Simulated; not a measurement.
**A convergence test on PbI2 (P-3m1): k mesh of the hybrid**

How far can the k mesh of the hybrid be lowered for the gap of PbI2 (P-3m1)?

Program: the unnamed code. Level of theory: DFT, HSE06, plane waves, PAW. Results are calculated unless marked as measured.

### 1. The structure

It takes space group P-3m1 (No. 164, trigonal). Conventional cell: a = 4.555 Å, b = 4.555 Å, c = 6.977 Å, α = 90.00°, β = 90.00°, γ = 120.00°. Nearest to Pb lie 6 I at 3.21 Å. Nearest to I lie 3 Pb at 3.21 Å. Farther neighbours and most contacts between anions are not listed.

The cell and positions come from the Crystallography Open Database and are kept as given unless a step says otherwise. Spin-orbit coupling is left out unless a step names it. The default PAW set here is soft_2. Its files were made with PBE.

### 2. k mesh of the hybrid: 3×3×2

File input.yaml:

```yaml
crystal:
  lattice:
    - [4.555, 0.0, 0.0]
    - [-2.2775, 3.9447457142, 0.0]
    - [0.0, 0.0, 6.977]
  atoms:
    - { symbol: Pb, position: [0.0, 0.0, 0.0] }
    - { symbol: I, position: [0.3333333333, 0.6666666667, 0.265] }
    - { symbol: I, position: [0.6666666667, 0.3333333333, 0.735] }
kpoints:
  mp_grid: { grid: [3, 3, 2] }
  band_path:
    path:
      - [0.0, 0.0, 0.0]
      - [0.5, 0.0, 0.0]
      - [0.33333333, 0.33333333, 0.0]
      - [0.0, 0.0, 0.5]
      - [0.5, 0.0, 0.5]
      - [0.33333333, 0.33333333, 0.5]
    npoints: 1
hamiltonian:
  xc: hse06
scf:
  occupations: { method: fixed }
  n_extra_bands: 5
output:
  eigenvalues: true
```

Command:

```console
$ dft run input.yaml --threads 3 --pin off --max-ram 92160MiB --backend cuda --events-out ev --progress --plain --runs-dir out --devices 1 --max-vram 13GiB
```

Numbers of over 12 decimals in the logs are rounded to 6 here.

Log:

```text
scf.n_extra_bands = 5 over 24 filled bands (N_el = 48.0): the run solves 29 bands
GPUs: using 1 of 1 available (devices: 1).
Engine: dft, x86_64-unknown-linux-gnu
Pseudopotentials: kind: paw
Pseudopotential: Pb, paw, valence charge 14, recommended cutoff 420 eV (normal), Pb.paw
Pseudopotential: I, paw, valence charge 17, recommended cutoff 420 eV (normal), I.paw
Functional definition: HSE06
  parameter a = 0.25
  parameter omega = 0.11/bohr
  exchange = pbe_x - a*pbe_x_sr(omega) + a*exact_x_sr(omega)
  correlation = pbe_c
davidson cushion auto → on  (no smearing: the cushion is to keep the highest requested band from converging to the state above it; pin scf.eigensolver.cushion to override)
device memory: the entry about to start is reckoned to put 1.5 GiB on a device that reports 53.6 GiB free (of which the cap on the GPU budget leaves the run 13.0 GiB)
GPU FFT provider: cuFFT
GPU libraries: cuBLAS 13.8.2, cuFFT 12.4.0, cuSOLVER 12.3.4
Crystal: 3 atoms, lattice volume = 125.365 Å³
Basis set: ecut = 420 eV, 2453 PW (Γ)
Bands: 29, of which v1, the nominal top of the filled ones, is band 24 counted from 1 (23 counted from 0)
Symmetry: 12 space group operations
Space group: P-3m1 (ITA 164), of the structure as read, at distance tolerance 5.0e-5 Å
k-points: 6 of 18
Non-local potential: Pb, projectors of the file, l = 0: 2, l = 1: 2, l = 2: 2, l = 3: 2
Non-local potential: I, projectors of the file, l = 0: 2, l = 1: 2, l = 2: 2, l = 3: 2
PAW form: soft (Blöchl's): semilocal exchange-correlation on the pseudo side does not see the compensation charge
PAW frozen core: Pb, regenerated for the run's functional, and the local potential with it (the file was generated under x = pbe(κ = 0.804, μ = 0.219515), c = pbe(β = 0.066725))
PAW frozen core: I, regenerated for the run's functional, and the local potential with it (the file was generated under x = pbe(κ = 0.804, μ = 0.219515), c = pbe(β = 0.066725))
PAW one-centre angular grid: Pb, 590 points (default); XC on 64 Gauss nodes
PAW one-centre angular grid: I, 590 points (default); XC on 96 Gauss nodes
Initial density: superposition of atomic densities (neutral atoms: chi_scale 0, normalization atom), corrected by the library's trained network
Initial wavefunctions: pseudopotential atomic-orbital guess
GPU buffer pool allocated for 49152 grid points (all kernels)
GPU transforms: local potential and band sums: pruned to the plane-wave sphere, on 30×30×48
Functional: x = pbe(κ = 0.804, μ = 0.219515), c = pbe(β = 0.066725), warm-up for x = pbe(κ = 0.804, μ = 0.219515) + 0.25 (exact − pbe) at short range (hse, ω = 0.207870 Å⁻¹), c = pbe(β = 0.066725); HSE06 as pw.x's `hse` composes it (authors' and Libxc's form: `xc: wpbeh`)
SCF iter   1: F=—  HF=-26934.166392 eV  |F-HF|=—  |Δ(HF+E_count)|=         —  Δρ=6.65e-4  dr2=3.86e-4  ethr=1.77e-3  ⟨swp⟩=2.0  Hψ=1146  notcnv=0
preconditioner: auto → none  [insulator: Δε(μ)=2.216 eV  Ē_g=13.502 eV  n_scr=22 (ndim 8)  ℏωp=17.5 eV  f_vac=0.121]
SCF iter   2: F=-26934.166815 eV  HF=-26934.166725 eV  |F-HF|=9.03e-5  |Δ(HF+E_count)|=   3.33e-4  Δρ=2.70e-4  dr2=8.98e-5  ethr=8.04e-7  ⟨swp⟩=6.5  Hψ=628  notcnv=0  defer=5
SCF 1 stopped early in 2 iterations: F = -26934.166815 eV  dr2 = 8.98e-5
  greatest PAW one-centre occupation: 0.999 electrons in one spin orbital (limit 2), on the I atom at site 2 (counted from 0), in its partial waves of l = 2
device memory: the entry about to start is reckoned to put 2.0 GiB on a device that reports 53.4 GiB free (of which the cap on the GPU budget leaves the run 13.0 GiB)
GPU FFT provider: cuFFT
GPU libraries: cuBLAS 13.8.2, cuFFT 12.4.0, cuSOLVER 12.3.4
Initial density: handed on by an earlier stage of this run
Initial wavefunctions: those handed on with the density
GPU buffer pool allocated for 49152 grid points (all kernels)
GPU transforms: local potential and band sums: pruned to the plane-wave sphere, on 30×30×48
[...]
SCF iter   2: F=—  HF=-26947.218067 eV  |F-HF|=—  |Δ(HF+E_count)|=   7.12e-3  Δρ=1.60e-3  dr2=9.17e-3  ethr=1.87e-6  ⟨swp⟩=5.0  Hψ=672  notcnv=0
SCF iter   3: F=—  HF=-26947.216658 eV  |F-HF|=—  |Δ(HF+E_count)|=   1.41e-3  Δρ=6.52e-4  dr2=1.89e-3  ethr=1.87e-6  ⟨swp⟩=4.5  Hψ=626  notcnv=0
SCF iter   4: F=—  HF=-26947.223542 eV  |F-HF|=—  |Δ(HF+E_count)|=   6.88e-3  Δρ=7.28e-4  dr2=8.91e-4  ethr=1.87e-6  ⟨swp⟩=4.0  Hψ=554  notcnv=0
SCF iter   5: F=—  HF=-26947.223344 eV  |F-HF|=—  |Δ(HF+E_count)|=   1.97e-4  Δρ=3.39e-4  dr2=1.99e-4  ethr=1.78e-6  ⟨swp⟩=2.7  Hψ=388  notcnv=0
iter 6 solved again at ethr=1.51e-8 eV; its pass at ethr=3.41e-7 eV (dr2=7.25e-6 eV) is discarded
SCF iter   6: F=—  HF=-26947.223302 eV  |F-HF|=—  |Δ(HF+E_count)|=   4.20e-5  Δρ=7.33e-5  dr2=1.73e-5  ethr=1.51e-8  ⟨swp⟩=3.5  Hψ=877  notcnv=0
SCF iter   7: F=—  HF=-26947.223406 eV  |F-HF|=—  |Δ(HF+E_count)|=   1.03e-4  Δρ=6.12e-5  dr2=9.92e-6  ethr=1.44e-8  ⟨swp⟩=4.2  Hψ=625  notcnv=0
SCF iter   8: F=-26947.223403 eV  HF=-26947.223403 eV  |F-HF|=6.78e-8  |Δ(HF+E_count)|=   2.74e-6  Δρ=7.81e-6  dr2=3.13e-7  ethr=1.44e-8  ⟨swp⟩=4.0  Hψ=468  notcnv=0
SCF 2 stopped early in 8 iterations: F = -26947.223403 eV  dr2 = 3.13e-7
hybrid outer 1: dexx = +7.580e-3 eV, tail = 2.43e-5 eV
GPU FFT provider: cuFFT
GPU libraries: cuBLAS 13.8.2, cuFFT 12.4.0, cuSOLVER 12.3.4
GPU buffer pool allocated for 49152 grid points (all kernels)
GPU transforms: local potential and band sums: pruned to the plane-wave sphere, on 30×30×48
Exchange kernel: α = 0.2500, screened, ω = 0.2079 Å⁻¹, Wigner–Seitz truncation, v(0) = 1006.9526 eV·Å³, q-mesh 3×3×2, nearest image of the exchange supercell L = 13.66 Å, pair-density grid 20×20×32, without the augmentation charges, whose exchange is taken in its separable form by FFT convolution over the k-point mesh (sized by the pseudopotential files, 27×27×48 at the most), smooth part of the exact exchange by density-matrix convolution in up to 1.40 GiB of GPU memory as planned if the GPU has room (build and FFT work areas not counted)
Frozen-core exchange: fock
SCF iter   1: F=—  HF=-26947.223168 eV  |F-HF|=—  |Δ(HF+E_count)|=         —  Δρ=2.93e-5  dr2=1.70e-6  ethr=2.53e-7  ⟨swp⟩=2.7  Hψ=391  notcnv=0
preconditioner: auto → none  [insulator: Δε(μ)=2.923 eV  Ē_g=15.133 eV  n_scr=22 (ndim 8)  ℏωp=17.5 eV  f_vac=0.124]
iter 2 solved again at ethr=1.39e-10 eV; its pass at ethr=3.16e-9 eV (dr2=6.66e-8 eV) is discarded
SCF iter   2: F=-26947.223168 eV  HF=-26947.223168 eV  |F-HF|=1.13e-8  |Δ(HF+E_count)|=   1.01e-7  Δρ=1.05e-5  dr2=9.92e-8  ethr=1.39e-10  ⟨swp⟩=3.0  Hψ=1023  notcnv=0
SCF 3 converged in 2 iterations: F = -26947.223168 eV  dr2 = 9.92e-8
hybrid outer 2: dexx = +2.698e-7 eV, tail = 2.83e-7 eV, Δε = 2.93e-3 eV (about 4.32e-4 eV left of the loop's levels)
device memory: the entry about to start is reckoned to put 0.6 GiB on a device that reports 47.6 GiB free (of which the cap on the GPU budget leaves the run 13.0 GiB)
NSCF: frozen V_eff on 6 k-points
hybrid SCF converged: 2 outer / 10 inner (+2 warm-up), last move |dexx| = 2.70e-7 eV, tail = 2.83e-7 eV
Stability not checked: this state was not tested for a lower state beside it, because the functional holds exact exchange (a hybrid, or Hartree-Fock), whose exchange loop this test does not read (fock_operator; see scf.lower_state_search)
Free energy (F): -26947.223168 eV
Frozen-core exchange: fock
Harris-Foulkes:  -26947.223168 eV  (|F-HF|=1.13e-8)
Internal energy: -26947.223168 eV  (E = F + TS)
E sigma→0 (E₀):  -26947.223168 eV
Fermi energy:    4.668831 eV
--- Per-component energies (eV) ---
  E_band       = -969.021121
  E_kinetic    = 663.241359
  E_local      = -5491.971777  (includes V_loc(G=0)·N_el)
  E_nonlocal   = 167.353035
  E_hartree    = 2672.274886
  E_xc         = -382.520205
  E_vxc        = -312.063000  (∫ρ·V_xc dr)
  E_exx        = -131.666333  (= α·E_x^exact, valence–valence)
  E_paw        = -20011.864656  (= ΣΔE_a)
  E_vpaw       = -1076.789864  (= ΣTr[D̂ρ^β])
  E_aug_tail   = 0.000035  (compensation charges beyond the density's cutoff)
  E_ewald      = -4431.685384
  E_core_change = -0.384130  (= ΣΔE_core)
  E_smearing   = -0.000000  (= −TS)
  E_closure    = -0.000000  (closes the sum)
  Σ components = -26947.223168   (vs F -26947.223168, Δ=0.00e0)
--- Band table (eV; the first three rows and the last of 6) ---
  k-point 0: bands = [... 20 lower, 3.4656, 3.5378, 3.5378, 3.8109, 7.8237, 8.7421, 8.7421, 11.8946, ... 1 higher]
  k-point 1: bands = [... 20 lower, 3.3050, 3.7283, 3.7283, 4.6688, 7.5918, 8.5402, 8.5402, 11.8916, ... 1 higher]
  k-point 2: bands = [... 20 lower, 2.4877, 3.4468, 3.7424, 4.3031, 8.2646, 9.0887, 9.6698, 10.8292, ... 1 higher]
  k-point 5: bands = [... 20 lower, 1.6855, 3.7238, 3.7238, 4.5681, 8.7732, 8.7732, 9.6212, 12.5272, ... 1 higher]
```

Elapsed: 25 s, on 1 × NVIDIA H100 80GB HBM3 (shared by 6 runs) with 3 threads of AMD EPYC 7R13 (Zen 3), shared host; peak memory 1.2 GiB.

Reading the cycles: dr2 is the Hartree energy of the density residual (eV), the measure of convergence; HF is the Harris–Foulkes estimate of the energy, which meets the free energy F at convergence.

This step gave:

```yaml
gap: 2.923 eV
valence_top_at: A
conduction_bottom_at: A
least_direct_gap: 2.923 eV
exact_exchange_fraction: 0.25
```

The gap is direct, at (0.000, 0.000, 0.500).

### 3. k mesh of the hybrid: 6×6×2

Changes to input.yaml since step 2:

```diff
@@ -10,3 +10,3 @@
 kpoints:
-  mp_grid: { grid: [3, 3, 2] }
+  mp_grid: { grid: [6, 6, 2] }
   band_path:
```

Log:

```text
[...]
GPUs: using 1 of 1 available (devices: 1).
[...]
GPU FFT provider: cuFFT
GPU libraries: cuBLAS 13.8.2, cuFFT 12.4.0, cuSOLVER 12.3.4
Crystal: 3 atoms, lattice volume = 125.365 Å³
Basis set: ecut = 420 eV, 2453 PW (Γ)
Bands: 29, of which v1, the nominal top of the filled ones, is band 24 counted from 1 (23 counted from 0)
[... 1 set-up line as in the run before ...]
[...]
k-points: 14 of 72
[...]
Fermi energy:    4.665567 eV
[...]
--- Band table (eV; the first three rows and the last of 14) ---
  k-point 0: bands = [... 20 lower, 3.4620, 3.5404, 3.5404, 3.8094, 7.8138, 8.7406, 8.7406, 11.8942, ... 1 higher]
  k-point 1: bands = [... 20 lower, 3.3070, 3.7304, 3.7304, 4.6656, 7.5830, 8.5390, 8.5390, 11.8891, ... 1 higher]
  k-point 2: bands = [... 20 lower, 2.9768, 3.7495, 3.8741, 4.3979, 8.1939, 8.6497, 8.9179, 11.8361, ... 1 higher]
  k-point 13: bands = [... 20 lower, 1.6805, 3.7201, 3.7201, 4.5648, 8.7711, 8.7711, 9.6222, 12.5297, ... 1 higher]
[key lines of the parts left out:]
Free energy (F): -26947.231812 eV
```

The job ended after 21 s (1 × NVIDIA H100 80GB HBM3 (shared by 6 runs) with 3 threads; peak memory 1.5 GiB; 28 s of CPU time).

This step gave:

* gap: 2.917 eV
* valence top at: A
* conduction bottom at: A
* least direct gap: 2.917 eV

The gap is 2.917 eV, −0.006 eV from the run before at this level.

### 4. k mesh of the hybrid: 6×6×4

Changes to input.yaml since step 3:

```diff
@@ -10,3 +10,3 @@
 kpoints:
-  mp_grid: { grid: [6, 6, 2] }
+  mp_grid: { grid: [6, 6, 4] }
   band_path:
@@ -27 +27,5 @@
   eigenvalues: true
+  write_density: true
+  write_potential: true
+  elf: true
+  volumetric_format: npy
```

Log:

```text
[...]
GPUs: using 1 of 1 available (devices: 1).
[...]
GPU FFT provider: cuFFT
GPU libraries: cuBLAS 13.8.2, cuFFT 12.4.0, cuSOLVER 12.3.4
Crystal: 3 atoms, lattice volume = 125.365 Å³
Basis set: ecut = 420 eV, 2453 PW (Γ)
Bands: 29, of which v1, the nominal top of the filled ones, is band 24 counted from 1 (23 counted from 0)
[... 1 set-up line as in the run before ...]
[...]
k-points: 24 of 144
[...]
Fermi energy:    4.664934 eV
[...]
--- Band table (eV; the first three rows and the last of 24) ---
  k-point 0: bands = [... 20 lower, 3.4619, 3.5400, 3.5400, 3.8093, 7.8134, 8.7404, 8.7404, 11.8936, ... 1 higher]
  k-point 1: bands = [... 20 lower, 3.3565, 3.6599, 3.6599, 4.3707, 7.6982, 8.6371, 8.6371, 12.0049, ... 1 higher]
  k-point 2: bands = [... 20 lower, 3.3067, 3.7301, 3.7301, 4.6649, 7.5828, 8.5388, 8.5388, 11.8890, ... 1 higher]
  k-point 23: bands = [... 20 lower, 1.6802, 3.7201, 3.7201, 4.5648, 8.7705, 8.7705, 9.6218, 12.5292, ... 1 higher]
[key lines of the parts left out:]
Free energy (F): -26947.233041 eV
```

The job ended after 43 s (1 × NVIDIA H100 80GB HBM3 (shared by 6 runs) with 3 threads; peak memory 1.7 GiB).

Numbers from this step:

```
gap                  : 2.918 eV
valence top at       : A
conduction bottom at : A
least direct gap     : 2.918 eV
```

The gap is 2.918 eV, as in the run before at this level.

### 5. The series

Differences are against the last row; a negative gap means that bands overlap, and a run with a band path holds that path's time. Times are wall times on 1 × NVIDIA H100 80GB HBM3 (shared by 6 runs) with 3 threads of AMD EPYC 7R13 (Zen 3), shared host. The host was busy with other work, so they are no guide to cost.

```tsv
k mesh of the hybrid	gap (eV)	direct gap (eV)	gap error (eV)	energy error (meV/atom)	irreducible k	time
3×3×2	2.923	2.923	+0.005	+3.3	6	25 s
6×6×2	2.917	2.917	−0.0004	+0.4	14	21 s
6×6×4	2.918	2.918	+0.000	+0.0	24	43 s
```

### 6. What came out

```yaml
3x3x2: 2.923 eV
6x6x2: 2.917 eV
6x6x4: 2.918 eV
```

What this shows: The gap holds to 0.02 eV from 3×3×2 on, the cheapest setting tried. At 3×3×2 the gap is off by +0.005 eV and the energy by +3 meV/atom. The gap is read over the mesh and added points near the edges, so meshes differ mainly through the density and, for a hybrid, the exchange operator.

[Paths, hosts, dates, memory and timing lines, banners, echoed tables and standing remarks are left out of the program output.]

[Logs are printed without paths, hosts, clocks, repeated set-up lines and the standing remarks that a program may print on its own settings, such as how far it seeks lower states.]

[Runs of the session that timed out or met a known fault of the program may be left out.]

[Cells called generated may have been cut or substituted from an entry of the Crystallography Open Database or the Materials Project.]

[Hosts, paths, dates, database ids (printed as entryN), source tags and the programs' standing remarks are cut or masked in the printed files.]
